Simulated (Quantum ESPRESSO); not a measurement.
# PbF2 (Fluorocronite): functionals and potentials for phonons, part 2 of 5

Aim: how far do the phonons of PbF2 (Fluorocronite) hang on the functional and the potentials?

Quantum ESPRESSO 7.5; DFT LDA, scalar-relativistic, plane waves, PseudoDojo norm-conserving pseudopotentials.

So far. Step 2 (A probe with smearing): A gap of 4.3 eV opens on this mesh, so the crystal is taken as an insulator; the start stands at -4.5 GPa. Step 4 (Ground state): The cell stands at -0.0060 GPa, close enough for phonons.

The database entry behind the starting cell differs from later determinations by our own check (0.1 to 0.3 % short, probably kX units), so it need not match the best structure at ambient conditions.

### 5. Linear response at Γ

At q = 0 one unit cell holds all displacements; symmetry groups them into irreducible representations that are solved one by one. The response to a field gives ε∞ and the Born charges, which polar modes need.

Contents of ph.in:

```
phonons
&INPUTPH
  prefix = 'x'
  outdir = './tmp'
  fildyn = 'g.dyn'
  tr2_ph = 1.0d-18
  epsil  = .true.
/
0.000000000000 0.000000000000 0.000000000000
```

Run with:

```
$ OMP_NUM_THREADS=1 mpirun -n 4 ph.x -nk 4 -in ph.in > ph.out
```

What it wrote:

```text
[banners, grids, parts of the stress and lines that vanish by symmetry left out]
[banner, memory and clock lines left out]
Program PHONON v.7.5

     ./tmp/x.save/

     IMPORTANT: XC functional enforced from input :
     Exchange-correlation= PW
                           (   1   4   0   0   0   0   0)
     Any further DFT definition will be discarded
     Please, verify this is what you really want

     G-vector sticks info

     Reading collected, re-writing distributed wavefunctions in ./tmp/

     Number and degeneracy of irreps per q-point
       N         xq(1)         xq(2)         xq(3)   N irreps
       1   0.000000000   0.000000000   0.000000000       3
        3   3   3

     Calculation of q =    0.0000000   0.0000000   0.0000000

     phonons

     bravais-lattice index     =            2
     lattice parameter (alat)  =      10.9813  a.u.
     unit-cell volume          =     331.0564 (a.u.)^3
     number of atoms/cell      =            3
     number of atomic types    =            2
     kinetic-energy cut-off    =      84.0000  Ry
     charge density cut-off    =     336.0000  Ry
     convergence threshold     =      1.0E-18
     beta                      =       0.7000
     number of iterations used =            4
     Exchange-correlation= PW
                           (   1   4   0   0   0   0   0)

     celldm(1)=   10.98131  celldm(2)=    0.00000  celldm(3)=    0.00000
     celldm(4)=    0.00000  celldm(5)=    0.00000  celldm(6)=    0.00000

     crystal axes: (cart. coord. in units of alat)
               a(1) = ( -0.5000  0.0000  0.5000 )
               a(2) = (  0.0000  0.5000  0.5000 )
               a(3) = ( -0.5000  0.5000  0.0000 )

     reciprocal axes: (cart. coord. in units 2 pi/alat)
               b(1) = ( -1.0000 -1.0000  1.0000 )
               b(2) = (  1.0000  1.0000  1.0000 )
               b(3) = ( -1.0000  1.0000 -1.0000 )

     Atoms inside the unit cell:

     Cartesian axes

     site n.  atom      mass           positions (alat units)
        1  Pb    207.2000   tau(    1) = (    0.00000    0.00000    0.00000  )
        2  F      18.9984   tau(    2) = (   -0.75000    0.75000    0.75000  )
        3  F      18.9984   tau(    3) = (   -0.25000    0.25000    0.25000  )

     Computing dynamical matrix for
                    q = (   0.0000000   0.0000000   0.0000000 )

     49 Sym.Ops. (with q -> -q+G )

     G cutoff = 1026.3313  (  34333 G-vectors)     FFT grid: ( 45, 45, 45)
     number of k points=    29
                       cart. coord. in units 2pi/alat
        k(    1) = (   0.0000000   0.0000000   0.0000000), wk =   0.0039062
        k(    2) = (  -0.1250000   0.1250000  -0.1250000), wk =   0.0312500
        k(    3) = (  -0.2500000   0.2500000  -0.2500000), wk =   0.0312500
        [... further k-points left out ...]

     PseudoPot. # 1 for Pb read from file:
     ./pseudo/Pb.upf
     Pseudo is Norm-conserving + core correction, Zval = 14.0
     Using radial grid of 1638 points,  6 beta functions with:
                l(1) =   0
                l(2) =   0
                l(3) =   1
                l(4) =   1
                l(5) =   2
                l(6) =   2

     PseudoPot. # 2 for F  read from file:
     ./pseudo/F.upf
     Pseudo is Norm-conserving + core correction, Zval =  7.0
     Using radial grid of  824 points,  5 beta functions with:
                l(1) =   0
                l(2) =   0
                l(3) =   1
                l(4) =   1
                l(5) =   2

     Mode symmetry, O_h (m-3m)  point group:

     Electric field:
     Dielectric constant
     Born effective charges as d Force / d E

     Atomic displacements:
     There are    3 irreducible representations

     Representation     1      3 modes -  To be done

     Representation     2      3 modes -  To be done

     Representation     3      3 modes -  To be done

     Alpha used in Ewald sum =   2.8000

     Electric Fields Calculation

      iter #   1   av.it.:   7.4
      thresh= 1.000E-02 alpha_mix =  0.700 |ddv_scf|^2 =  1.289E-07

      iter #   2   av.it.:  13.9
      thresh= 3.590E-05 alpha_mix =  0.700 |ddv_scf|^2 =  7.504E-08

      iter #   3   av.it.:  13.2
      thresh= 2.739E-05 alpha_mix =  0.700 |ddv_scf|^2 =  9.090E-11

      iter #   4   av.it.:  14.0
      thresh= 9.534E-07 alpha_mix =  0.700 |ddv_scf|^2 =  7.298E-13

      iter #   5   av.it.:  13.7
      thresh= 8.543E-08 alpha_mix =  0.700 |ddv_scf|^2 =  3.531E-14

      iter #   6   av.it.:  13.5
      thresh= 1.879E-08 alpha_mix =  0.700 |ddv_scf|^2 =  7.611E-17

      iter #   7   av.it.:  14.1
      thresh= 8.724E-10 alpha_mix =  0.700 |ddv_scf|^2 =  1.868E-18

      iter #   8   av.it.:  14.3
      thresh= 1.367E-10 alpha_mix =  0.700 |ddv_scf|^2 =  1.326E-20

     End of electric fields calculation

          Dielectric constant in cartesian axis

          (       3.444144047      -0.000000000      -0.000000000 )
          (      -0.000000000       3.444144047       0.000000000 )
          (      -0.000000000       0.000000000       3.444144047 )

          Effective charges (d Force / dE) in cartesian axis without acoustic sum rule applied (asr)

           atom    1  Pb    Mean Z*:        3.22652
      Ex  (        3.22652       -0.00000       -0.00000 )
      Ey  (       -0.00000        3.22652        0.00000 )
      Ez  (       -0.00000       -0.00000        3.22652 )
           atom    2  F     Mean Z*:       -1.61300
      Ex  (       -1.61300       -0.00000       -0.00000 )
      Ey  (       -0.00000       -1.61300        0.00000 )
      Ez  (       -0.00000        0.00000       -1.61300 )
           atom    3  F     Mean Z*:       -1.61300
      Ex  (       -1.61300       -0.00000       -0.00000 )
      Ey  (       -0.00000       -1.61300        0.00000 )
      Ez  (       -0.00000        0.00000       -1.61300 )

          Effective charges Sum: Mean:        0.00051
              0.00051       -0.00000       -0.00000
             -0.00000        0.00051        0.00000
             -0.00000        0.00000        0.00051

          Effective charges (d Force / dE) in cartesian axis with asr applied:
           atom    1  Pb    Mean Z*:        3.22635
      E*x (        3.22635       -0.00000       -0.00000 )
      E*y (       -0.00000        3.22635       -0.00000 )
      E*z (       -0.00000       -0.00000        3.22635 )
           atom    2  F     Mean Z*:       -1.61317
      E*x (       -1.61317        0.00000        0.00000 )
      E*y (        0.00000       -1.61317        0.00000 )
      E*z (        0.00000        0.00000       -1.61317 )
           atom    3  F     Mean Z*:       -1.61317
      E*x (       -1.61317        0.00000        0.00000 )
      E*y (        0.00000       -1.61317        0.00000 )
      E*z (        0.00000        0.00000       -1.61317 )

     Representation #   1 modes #   1   2   3

     Self-consistent Calculation

      iter #   1   av.it.:   7.8
      thresh= 1.000E-02 alpha_mix =  0.700 |ddv_scf|^2 =  7.806E-07

      iter #   2   av.it.:  13.6
      thresh= 8.835E-05 alpha_mix =  0.700 |ddv_scf|^2 =  9.704E-09

      iter #   3   av.it.:  13.7
      thresh= 9.851E-06 alpha_mix =  0.700 |ddv_scf|^2 =  3.369E-11

      iter #   4   av.it.:  14.3
      thresh= 5.805E-07 alpha_mix =  0.700 |ddv_scf|^2 =  1.343E-13

      iter #   5   av.it.:  14.1
      thresh= 3.664E-08 alpha_mix =  0.700 |ddv_scf|^2 =  7.217E-16

      iter #   6   av.it.:  14.0
      thresh= 2.686E-09 alpha_mix =  0.700 |ddv_scf|^2 =  1.116E-17

[...]
End of self-consistent calculation

     Convergence has been achieved

     Representation #   2 modes #   4   5   6

     Self-consistent Calculation

[...]
End of self-consistent calculation

     Convergence has been achieved

     Representation #   3 modes #   7   8   9

     Self-consistent Calculation

[...]
iter #   2   av.it.:  14.3
      thresh= 1.413E-04 alpha_mix =  0.700 |ddv_scf|^2 =  1.195E-06

      iter #   3   av.it.:  13.5
      thresh= 1.093E-04 alpha_mix =  0.700 |ddv_scf|^2 =  6.442E-10

      iter #   4   av.it.:  13.7
      thresh= 2.538E-06 alpha_mix =  0.700 |ddv_scf|^2 =  9.510E-12

      iter #   5   av.it.:  13.7
      thresh= 3.084E-07 alpha_mix =  0.700 |ddv_scf|^2 =  6.755E-14

      iter #   6   av.it.:  13.9
      thresh= 2.599E-08 alpha_mix =  0.700 |ddv_scf|^2 =  3.258E-16

      iter #   7   av.it.:  13.6
      thresh= 1.805E-09 alpha_mix =  0.700 |ddv_scf|^2 =  1.065E-18

      iter #   8   av.it.:  14.1
      thresh= 1.032E-10 alpha_mix =  0.700 |ddv_scf|^2 =  6.251E-20

     End of self-consistent calculation

     Convergence has been achieved

     Number of q in the star =    1
     List of q in the star:
          1   0.000000000   0.000000000   0.000000000

          Dielectric constant in cartesian axis

          (       3.444144047      -0.000000000      -0.000000000 )
          (      -0.000000000       3.444144047       0.000000000 )
          (      -0.000000000       0.000000000       3.444144047 )

          Effective charges (d Force / dE) in cartesian axis without acoustic sum rule applied (asr)

           atom    1  Pb    Mean Z*:        3.22652
      Ex  (        3.22652       -0.00000       -0.00000 )
      Ey  (       -0.00000        3.22652        0.00000 )
      Ez  (       -0.00000       -0.00000        3.22652 )
           atom    2  F     Mean Z*:       -1.61300
      Ex  (       -1.61300       -0.00000       -0.00000 )
      Ey  (       -0.00000       -1.61300        0.00000 )
      Ez  (       -0.00000        0.00000       -1.61300 )
           atom    3  F     Mean Z*:       -1.61300
      Ex  (       -1.61300       -0.00000       -0.00000 )
      Ey  (       -0.00000       -1.61300        0.00000 )
      Ez  (       -0.00000        0.00000       -1.61300 )

          Effective charges Sum: Mean:        0.00051
              0.00051       -0.00000       -0.00000
             -0.00000        0.00051        0.00000
             -0.00000        0.00000        0.00051

          Effective charges (d Force / dE) in cartesian axis with asr applied:
           atom    1  Pb    Mean Z*:        3.22635
      E*x (        3.22635       -0.00000       -0.00000 )
      E*y (       -0.00000        3.22635       -0.00000 )
      E*z (       -0.00000       -0.00000        3.22635 )
           atom    2  F     Mean Z*:       -1.61317
      E*x (       -1.61317        0.00000        0.00000 )
      E*y (        0.00000       -1.61317        0.00000 )
      E*z (        0.00000        0.00000       -1.61317 )
           atom    3  F     Mean Z*:       -1.61317
      E*x (       -1.61317        0.00000        0.00000 )
      E*y (        0.00000       -1.61317        0.00000 )
      E*z (        0.00000        0.00000       -1.61317 )

     Diagonalizing the dynamical matrix

     q = (    0.000000000   0.000000000   0.000000000 )

 **************************************************************************
     freq (    1) =      -0.021171 [THz] =      -0.706179 [cm-1]
     freq (    2) =      -0.021171 [THz] =      -0.706179 [cm-1]
     freq (    3) =      -0.021171 [THz] =      -0.706179 [cm-1]
     freq (    4) =       3.935763 [THz] =     131.282919 [cm-1]
     freq (    5) =       3.935763 [THz] =     131.282919 [cm-1]
     freq (    6) =       3.935763 [THz] =     131.282919 [cm-1]
     freq (    7) =       7.848645 [THz] =     261.802611 [cm-1]
     freq (    8) =       7.848645 [THz] =     261.802611 [cm-1]
     freq (    9) =       7.848645 [THz] =     261.802611 [cm-1]
 **************************************************************************

     Mode symmetry, O_h (m-3m)  point group:

     freq (   1-   3) =         -0.7  [cm-1]   --> T_1u G_15  G_4- I
     freq (   4-   6) =        131.3  [cm-1]   --> T_1u G_15  G_4- I
     freq (   7-   9) =        261.8  [cm-1]   --> T_2g G_25' G_5+ R
```

Wall time 2.1 min (4 MPI ranks of AMD EPYC 9B45 (Zen 5), shared host).

Numbers from this step:

* miss of the charge sum rule: 5.20e-4 e
* largest acoustic frequency at the zone centre before the sum rule: -0.71 cm⁻¹
* highest optical zone-centre mode (no LO-TO term): 261.8 cm⁻¹
* lowest optical zone-centre mode: 131.3 cm⁻¹
* mean high-frequency dielectric constant: 3.444
* largest Born charge in size (third of the trace): 3.227 e

Born charge (rows field, columns displacement), before the sum rule (e), principal values of the symmetric part by kind of site:

```csv
atom,atoms with these values,low,middle,high,mean
Pb1,1,3.23,3.23,3.23,3.23
F2,2,-1.61,-1.61,-1.61,-1.61
```

In full for Pb1:

```
3.23 0.00 0.00
0.00 3.23 0.00
0.00 0.00 3.23
```

High-frequency dielectric tensor:

```
3.44 0.00 0.00
0.00 3.44 0.00
0.00 0.00 3.44
```

The acoustic modes at Γ come out as far as 0.7 cm⁻¹ from zero, where they should vanish, a small numerical error; the Born charges miss their sum rule by 5.2e-4 e, which is good.

### 6. Zone-centre analysis

A rigid shift of the crystal must cost nothing, but grids and finite bases break this; the acoustic sum rule is imposed before the matrix is diagonalised again. With Born charges the intensities follow, and the static dielectric tensor.

Contents of dynmat.in:

```
&INPUT
  fildyn = 'g.dyn'
  asr    = 'simple'
  fileig = 'dynmat.eig'
  lperm  = .true.
/
```

Run with:

```
$ dynmat.x -in dynmat.in > dynmat.out
```

What it wrote:

```text
[banner, memory and clock lines left out]
Program DYNMAT v.7.5

     Reading Dynamical Matrix from file g.dyn
     ...Force constants read
     ...epsilon and Z* read
     A direction for q was not specified:TO-LO splitting will be absent

     Polarizability (A^3 units)
     multiply by 0.551051 for Clausius-Mossotti correction
         9.541626   -0.000000   -0.000000
        -0.000000    9.541626    0.000000
        -0.000000    0.000000    9.541626

     IR activities are in (D/A)^2/amu units

# mode   [cm-1]    [THz]      IR
    1     -0.00   -0.0000    0.0000
    2     -0.00   -0.0000    0.0000
    3      0.00    0.0000    0.0000
    4    131.28    3.9357    7.4794
    5    131.28    3.9357    7.4794
    6    131.28    3.9357    7.4794
    7    261.80    7.8486    0.0000
    8    261.80    7.8486    0.0000
    9    261.80    7.8486    0.0000

Electronic dielectric permittivity tensor (relative, adimensional)
         3.444144   -0.000000   -0.000000
        -0.000000    3.444144    0.000000
        -0.000000    0.000000    3.444144

 ... with zone-center polar mode contributions
        22.311269    0.000000    0.000000
         0.000000   22.311269   -0.000000
         0.000000   -0.000000   22.311269

[end of the log left out, with the tail of the file of modes that dynmat.x writes under the same name]
```

It took 0.55 s on 1 thread.

This step gave:

```
mean static dielectric constant : 22.31
```

Unit eigenvectors of the mass-weighted matrix after the sum rule; no LO-TO term. Modes at Γ, with each element's share of the kinetic energy:

```csv
mode,frequency (cm⁻¹),symmetry,Pb %,F %
1,0.0,acoustic,85,15
2,0.0,acoustic,84,16
3,0.0,acoustic,85,15
4,131.3,T1u,15,85
5,131.3,T1u,15,85
6,131.3,T1u,15,85
7,261.8,T2g,0,100
8,261.8,T2g,0,100
9,261.8,T2g,0,100
```

Displacements in mode 4 (131.3 cm⁻¹), the largest set to 1:
```
Pb1 -0.18 -0.15  0.07
F2   1.00  0.80 -0.37
F3   1.00  0.80 -0.37
```

Displacements in mode 7 (261.8 cm⁻¹), the largest set to 1:
```
Pb1  0.00  0.00  0.00
F2   0.00  0.00  1.00
F3   0.00  0.00 -1.00
```

Degenerate modes summed, no LO-TO term. Lines of the infrared spectrum (strongest = 100):

```csv
position (cm⁻¹),lines merged,label,"IR intensity, relative"
131,3,T1u,100
262,3,T2g,0.0
```

Static dielectric tensor (ions relaxed, fixed cell):

```
22.31  0.00  0.00
 0.00 22.31  0.00
 0.00  0.00 22.31
```

The rule moves no optical mode by more than 0.1 cm⁻¹.

### 7. The LO-TO splitting (1 0 0)

A longitudinal polar mode sets up a macroscopic field that stiffens it; the term hangs on the direction from which q goes to zero.

Contents of dynmat.in:

```
&INPUT
  fildyn = 'g.dyn'
  asr    = 'simple'
  fileig = 'dynmat.eig'
  q(1)   = 1.0
  q(2)   = 0.0
  q(3)   = 0.0
/
```

Run with:

```
$ dynmat.x -in dynmat.in > dynmat.out
```

What it wrote:

```text
[banner, memory and clock lines left out]
Program DYNMAT v.7.5

     Reading Dynamical Matrix from file g.dyn
     ...Force constants read
     ...epsilon and Z* read

     Polarizability (A^3 units)
     multiply by 0.551051 for Clausius-Mossotti correction
         9.541626   -0.000000   -0.000000
        -0.000000    9.541626    0.000000
        -0.000000    0.000000    9.541626

     IR activities are in (D/A)^2/amu units

# mode   [cm-1]    [THz]      IR
    1     -0.00   -0.0000    0.0000
    2     -0.00   -0.0000    0.0000
    3      0.00    0.0000    0.0000
    4    131.28    3.9357    7.4794
    5    131.28    3.9357    7.4794
    6    261.80    7.8486    0.0000
    7    261.80    7.8486    0.0000
    8    261.80    7.8486    0.0000
    9    334.14   10.0172    7.4794

[end of the log left out, with the tail of the file of modes that dynmat.x writes under the same name]
```

Elapsed: 0.55 s, on 1 thread.

This step gave:

| Quantity | Value |
| --- | --- |
| highest mode moved by the LO-TO term | 334.1 cm⁻¹ |

Zone-centre frequencies as printed; negative means imaginary. Modes:

```csv
mode,frequency (cm⁻¹)
1,0
2,0
3,0
4,131.3
5,131.3
6,261.8
7,261.8
8,261.8
9,334.1
```

The field moves one mode, from 131 to 334 cm⁻¹; the others stay.

### 8. Relaxation, PBE, PseudoDojo NC

Each level has its own equilibrium cell, and frequencies belong to that cell.

The potential files change with the level, under the same file names as before.

This step: DFT PBE, scalar-relativistic, plane waves, PseudoDojo norm-conserving pseudopotentials (Quantum ESPRESSO 7.5).

Contents of relax.in:

```
&CONTROL
  calculation   = 'vc-relax'
  prefix        = 'x'
  outdir        = './tmp'
  pseudo_dir    = './pseudo'
  tprnfor       = .true.
  tstress       = .true.
  forc_conv_thr = 2.0d-05
  etot_conv_thr = 1.0d-07
  nstep         = 40
/
&SYSTEM
  ibrav       = 2
  celldm(1)   = 10.98130646
  nat         = 3
  ntyp        = 2
  ecutwfc     = 101
  occupations = 'fixed'
  nbnd        = 16
/
&ELECTRONS
  conv_thr         = 1.0d-11
  mixing_beta      = 0.7
  electron_maxstep = 100
/
&IONS
/
&CELL
  press_conv_thr = 0.2
/
ATOMIC_SPECIES
 Pb    207.2000  Pb.upf
 F      18.9984  F.upf
ATOMIC_POSITIONS crystal
 Pb     0.000000000   0.000000000   0.000000000
 F      0.750000000   0.750000000   0.750000000
 F      0.250000000   0.250000000   0.250000000
K_POINTS automatic
 6 6 6 0 0 0
```

Run with:

```
$ OMP_NUM_THREADS=1 mpirun -n 4 pw.x -nk 4 -in relax.in > relax.out
```

What it wrote:

```text
[banners, grids, parts of the stress and lines that vanish by symmetry left out]
[banner, memory and clock lines left out]
Program PWSCF v.7.5

[...]
kinetic-energy cutoff     =     101.0000  Ry
     charge density cutoff     =     404.0000  Ry
     scf convergence threshold =      1.0E-11
[...]
energy convergence thresh.=      1.0E-07
     force convergence thresh. =      2.0E-05
     press convergence thresh. =      2.0E-01
     Exchange-correlation= PBE
                           (   1   4   3   4   0   0   0)
[...]
48 Sym. Ops., with inversion, found
[...]
number of k points=    16
[...]
End of self-consistent calculation
[...]
highest occupied, lowest unoccupied level (ev):     6.2190   10.6640
!    total energy              =    -239.56014007 Ry
[...]
convergence has been achieved in  11 iterations
[...]
charge density cutoff     =     404.0000  Ry
     scf convergence threshold =      1.0E-13
[...]
press convergence thresh. =      2.0E-01
     Exchange-correlation= PBE
                           (   1   4   3   4   0   0   0)
[...]
48 Sym. Ops., with inversion, found
[...]
number of k points=    16
[...]
End of self-consistent calculation
[...]
highest occupied, lowest unoccupied level (ev):     4.7043    9.1466
!    total energy              =    -239.56850705 Ry
[...]
convergence has been achieved in  16 iterations
[...]
atom    1 type  1   force =    -0.00000000    0.00000000   -0.00000000
     atom    2 type  2   force =     0.00000000    0.00000000    0.00000000
     atom    3 type  2   force =     0.00000000    0.00000000    0.00000000
     Total force =     0.000000     Total SCF correction =     0.000000
[...]
total   stress  (Ry/bohr**3)                   (kbar)     P=        0.02
[...]
XML data file, charge density, pseudopotentials, collected wavefunctions
```

Wall time 22 s (4 MPI ranks).

Relaxation path:

```csv
step,energy less that of the first step (eV),largest force (eV/Å),pressure (GPa),volume (Å³)
1,0.0000,0.0000,8.07,49.06
2,-0.0775,0.0000,4.21,51.10
3,-0.1122,0.0000,0.74,53.42
4,-0.1135,0.0000,0.07,53.95
5,-0.1136,0.0000,0.00,54.00
6,-0.1136,0.0000,0.00,54.00
7,-0.1138,0.0000,0.00,54.00
```

```csv
"conventional cell, symmetrised",before,after,change
a (Å),5.811,6.000,+3.3 %
b (Å),5.811,6.000,+3.3 %
c (Å),5.811,6.000,+3.3 %
volume (Å³/atom),16.35,18.00,+10.1 %
```

Final coordinates:

```
CELL_PARAMETERS angstrom
-3.00004 0.00000 3.00004
0.00000 3.00004 3.00004
-3.00004 3.00004 0.00000
ATOMIC_POSITIONS crystal
Pb 0.00000 0.00000 0.00000
F 0.75000 0.75000 0.75000
F 0.25000 0.25000 0.25000
```

Read from the output:

```yaml
volume_per_atom: 18.00 Å³
pressure: 0.002 GPa
gap_on_the_k_mesh: 4.442 eV
```

The volume changes by +10.1 % from the cell with which this run began.

(Part 2 of 5 ends here.)

[Host names and launcher messages were left out of these logs when they were recorded.]

[Logs are printed without paths, hosts, clocks, repeated set-up lines and the standing remarks that a program may print on its own settings, such as how far it seeks lower states.]

[Hosts, paths, dates, database ids (printed as entryN), source tags and the programs' standing remarks are cut or masked in the printed files.]
